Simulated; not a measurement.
# Cost against accuracy in the optics of CdSe (Cadmoselite), part 2 of 2

Settings are changed, step by step, from a base run on CdSe (Cadmoselite). The cell comes from an older database entry, whose edges can differ from later determinations, mostly by under a per cent.

DFT, PBE, plane-wave PAW, default files, scalar-relativistic, independent-particle optical response without local fields.

So far, electronic dielectric constant ε∞, mean over x, y and z (by symmetry where fewer were run): step 2 (spectrum) 7.85.

The database entry behind the starting cell differs from later determinations by our own check (inner coordinate of an old entry), so it need not match the best structure at ambient conditions.

In doubt: masses and optical values from hybrid runs of this build are listed as unsure, which bears on optical spectra.

### Step 6. Functional r2SCAN

The geometry of step 2 again, with the functional and the cutoff changed.

One rung up from the GGA: a meta-GGA.

This step: DFT, r2SCAN, plane-wave PAW, default files, scalar-relativistic, independent-particle optical response without local fields.

Contents of input.yaml:

```yaml
crystal:
  lattice:
    - [4.3, 0.0, 0.0]
    - [-2.15, 3.7239092363, 0.0]
    - [0.0, 0.0, 7.02]
  atoms:
    - { symbol: Cd, position: [0.6666666667, 0.3333333333, 0.5] }
    - { symbol: Cd, position: [0.3333333333, 0.6666666667, 0.0] }
    - { symbol: Se, position: [0.6666666667, 0.3333333333, 0.885] }
    - { symbol: Se, position: [0.3333333333, 0.6666666667, 0.385] }
kpoints:
  mp_grid: { grid: [6, 6, 3] }
scf:
  occupations: { method: fixed }
hamiltonian:
  xc: r2scan
  pseudopotentials: { kind: paw }
output:
  optics:
    e_range: [0, 20]
    de: 0.05
    sigma: 0.15
    nscf_kmesh: { grid: [9, 9, 4] }
    bands: { spectra_wanted_up_to: 20 }
```

Total energies of two functionals don't compare. The cutoff isn't typed and follows the default for these files.

Command:

```bash
$ dft run input.yaml --threads 4 --pin off --max-ram 8192MiB --backend cpu --events-out ev --progress --plain --runs-dir out
```

Numbers of over 12 decimals in the logs are rounded to 6 here.

Log:

```text
[...]
Crystal: 4 atoms, lattice volume = 112.410 Å³
Basis set: ecut = 500 eV, 2863 PW (Γ), exchange–correlation on 128×128×216 points (64 copies of the dense FFT grid, shifted against one another)
Bands: 44, of which v1, the nominal top of the filled ones, is band 36 counted from 1 (35 counted from 0)
[...]
k-points: 14 of 108 (time reversal used)
[...]
SCF 1 converged in 10 iterations: F = -27495.636012 eV  dr2 = 2.25e-12
[...]
SCF converged after 10 iterations
Free energy (F): -27495.636012 eV
[...]
Fermi energy:    7.181479 eV
[...]
(head of the table of spectra)
# eps_inf(xx yy zz) = 6.518325 6.518325 6.482725
# eps_inf_bands = all
# eps_inf_summed_bands(xx yy zz) = 6.435058 6.435058 6.399146
# eps_inf_completed(xx yy zz) = 6.518325 6.518325 6.482725
# k_sum = mesh_cells
# eps2_relative_error = 0.0005
# eps_inf_relative_error = 0.0037
# f_sum_n_eff(xx yy zz) = 31.008787 31.008787 30.955014 of n_electrons = 72.000000
# f_sum_n_eff_momentum_only(xx yy zz) = 20.208546 20.208546 20.173801
# n_bands = 90
# n_bands_set_by = photon_energy
# valid_up_to_ev = 32.544152
# evaluated_top_ev = 139.350000
# all_electron_strengths = true
# band_completion = completed
# lanczos_steps = 7
# wanted_up_to_ev = 20.000000
# change_inside_cells = 0.0004 (estimated)
```

Run time: 2.7 min. Hardware: 4 threads of Arm Neoverse V1, shared host; peak memory 2 GiB; 11 min of CPU time.

This step gave:

```
electronic dielectric constant ε∞, mean over x, y and z (by symmetry where fewer were run)                                                          : 6.506
absorption onset, first axis (α over 10⁴ cm⁻¹, or the direct gap if that lies higher)                                                               : 1.241 eV
main peak of Im epsilon, first axis                                                                                                                 : 6.682 eV
centre of weight of the strongest loss peak in the window                                                                                           : 15.46 eV
photocurrent from vertical transitions in a film 500 nm thick on a perfect mirror (two passes), AM1.5G, no front reflection, all carriers collected : 37.51 mA/cm²
least direct gap on the mesh                                                                                                                        : 1.196 eV
spectra valid up to                                                                                                                                 : 32.54 eV
program's estimate of the k-sum error in Im epsilon                                                                                                 : 0.05 %
electrons in the f-sum                                                                                                                              : 31.01
```

The runs together, line E ∥ x or y. The Im ε, E ∥ x or y by photon energy; read off at these points:

```csv
photon energy (eV),base run,functional r2SCAN
0.00,0,0
0.50,0.0183,0
1.00,1.42,0.0135
1.50,1.77,1.05
2.00,1.94,1.39
2.50,2.30,1.59
3.00,4.70,1.95
3.50,5.02,4.02
4.00,8.11,4.54
4.50,8.18,7.18
5.00,8.48,7.38
5.10,8.81,7.07
5.50,4.69,8.71
6.00,8.73,4.67
6.20,10.5,6.41
6.50,7.31,8.35
6.70,7.17,9.69
7.00,6.94,6.38
7.50,6.50,6.54
8.00,3.24,6.24
8.50,2.84,3.11
9.00,2.35,2.80
9.50,1.75,2.32
10.00,1.36,1.79
10.50,1.48,1.33
11.00,1.47,1.34
11.50,1.08,1.45
12.00,0.742,1.22
12.50,0.807,0.802
13.00,0.908,0.709
13.50,0.708,0.911
14.00,0.925,0.674
14.50,0.688,0.900
15.00,0.733,0.781
15.50,0.643,0.673
16.00,0.519,0.696
16.50,0.445,0.576
17.00,0.555,0.510
17.50,0.529,0.474
18.00,0.400,0.567
18.50,0.396,0.472
19.00,0.475,0.377
19.50,0.466,0.390
20.00,0.464,0.482
```

ε∞ goes from 7.85 to 6.51, the least direct gap goes from 0.702 to 1.20 eV, the onset goes from 0.775 to 1.24 eV and the main peak goes from 6.22 to 6.68 eV, at 1.4 times the base run's time.

### Step 7. Static response with local fields, r2SCAN

A static field by perturbation theory: the induced potential is included, and the Born charges come with it.

This step: DFT, r2SCAN, plane-wave PAW, default files, scalar-relativistic, static field response by perturbation theory with local fields.

Edit input.yaml of step 6 so:

```diff
@@ -17,8 +17,2 @@
   pseudopotentials: { kind: paw }
-output:
-  optics:
-    e_range: [0, 20]
-    de: 0.05
-    sigma: 0.15
-    nscf_kmesh: { grid: [9, 9, 4] }
-    bands: { spectra_wanted_up_to: 20 }
+dielectric: {}
```

Log:

```text
[...]
Crystal: 4 atoms, lattice volume = 112.410 Å³
Basis set: ecut = 500 eV, 2863 PW (Γ), exchange–correlation on 128×128×216 points (64 copies of the dense FFT grid, shifted against one another)
Bands: 44, of which v1, the nominal top of the filled ones, is band 36 counted from 1 (35 counted from 0)
[...]
k-points: 34 of 108 (irreducible under 2 space group operations, time reversal used)
[...]
SCF 1 converged in 9 iterations: F = -27495.636012 eV  dr2 = 2.73e-11
[...]
DFPT response loops at Γ: preconditioner auto → none (the input reference at scf.mixing.eps_inf says where Resta's filter doesn't serve); β = 0.50; Broyden in place of MSR1
[...]
Bands: 37, of which v1, the nominal top of the filled ones, is band 36 counted from 1 (35 counted from 0)
k-points: 90
[...]
SCF 1 converged in 5 iterations: F = -27495.552294 eV  dr2 = 2.17e-8
[...]
SCF converged after 9 iterations
Free energy (F): -27495.636012 eV
[...]
Fermi energy:    7.181478 eV
[...]
ε∞ (high-frequency dielectric tensor):
[...]
solved inside a basis spanned on kpoints, on 10×10×6 k-points transformed towards the longest dipole: ε∞ is read to err by 2.8e-2, Z* by 2.9e-2 e (field_mesh: kpoints solves on kpoints); Z* is corrected for what the basis lacks
```

It took 2.8 min on 4 threads; peak memory 1.9 GiB; 11 min of CPU time.

This step gave:

* electronic dielectric constant ε∞, mean over x, y and z (by symmetry where fewer were run): 6.341

ε∞ with local fields:

```
6.34 0.00 0.00
0.00 6.34 0.00
0.00 0.00 6.34
```

Diagonal elements. Born, by row:

```csv
atom,Z*xx (e),Z*yy (e),Z*zz (e)
Cd1,2.175,2.175,2.245
Cd2,2.175,2.175,2.245
Se3,-2.175,-2.175,-2.245
Se4,-2.175,-2.175,-2.245
```

The ε∞ with local fields is isotropic, 6.34.

### Step 8. The ladder

Missteps, static runs and runs along another axis are left out of this table.

Times are for 4 threads of Arm Neoverse V1, shared host. The series side by side:

```csv
no.,run,"electronic dielectric constant ε∞, mean over x, y and z (by symmetry where fewer were run)",least direct gap on the mesh (eV),time,memory (GiB)
1,spectrum,7.854,0.7017,2 min,1.6
2,"base functional on a coarse mesh, 5×5×3 (k not converged)",16.84,0.6954,3.7 s,0.42
3,hybrid HSE06 (k not converged),6.263,1.659,5.5 min,1.3
4,functional LDA,8.993,0.4274,2 min,1.6
5,functional r2SCAN,6.506,1.196,2.7 min,2.0
```

### Step 9. Results

* electronic dielectric constant ε∞, mean over x, y and z (by symmetry where fewer were run) (independent particles): 7.85
* absorption onset, first axis (α over 10⁴ cm⁻¹, or the direct gap if that lies higher): 0.775 eV
* main peak of Im epsilon, first axis: 6.22 eV
* centre of weight of the strongest loss peak in the window, first axis: 14.8 eV
* photocurrent from vertical transitions in a film 500 nm thick on a perfect mirror (two passes), AM1.5G, no front reflection, all carriers collected: 56.2 mA/cm²
* electronic dielectric constant ε∞, mean over x, y and z (by symmetry where fewer were run) (static response with local fields, r2SCAN): 6.34

ε∞ moves most in “hybrid HSE06, against base functional on a coarse mesh, 5×5×3” (-63 %), “functional r2SCAN” (-17 %) and “functional LDA” (+14 %). The absorption coefficient passes 10⁴ cm⁻¹ at 0.77 eV, in the infrared, so it absorbs across the visible. Across the runs of step 8 the electronic dielectric constant ε∞, mean over x, y and z (by symmetry where fewer were run) runs from 6.26 (hybrid HSE06 (k not converged)) to 16.8 (base functional on a coarse mesh, 5×5×3 (k not converged)), while the wall time spans a factor of 89. In the base spectrum excitons and phonon-assisted transitions are missing, and so are local fields; PBE gaps are as a rule too small, which pulls the onset down and ε∞ up. In the base run ε includes the program's bounded estimate of what the bands above those summed add. Besides steps told in other documents, this task had 2 steps that ran out of time; those not told in a step above aren't shown.

[Logs are printed without paths, hosts, clocks, repeated set-up lines and the standing remarks that a program may print on its own settings, such as how far it seeks lower states.]

[Hosts, paths, dates, database ids (printed as entryN), source tags and the programs' standing remarks are cut or masked in the printed files.]
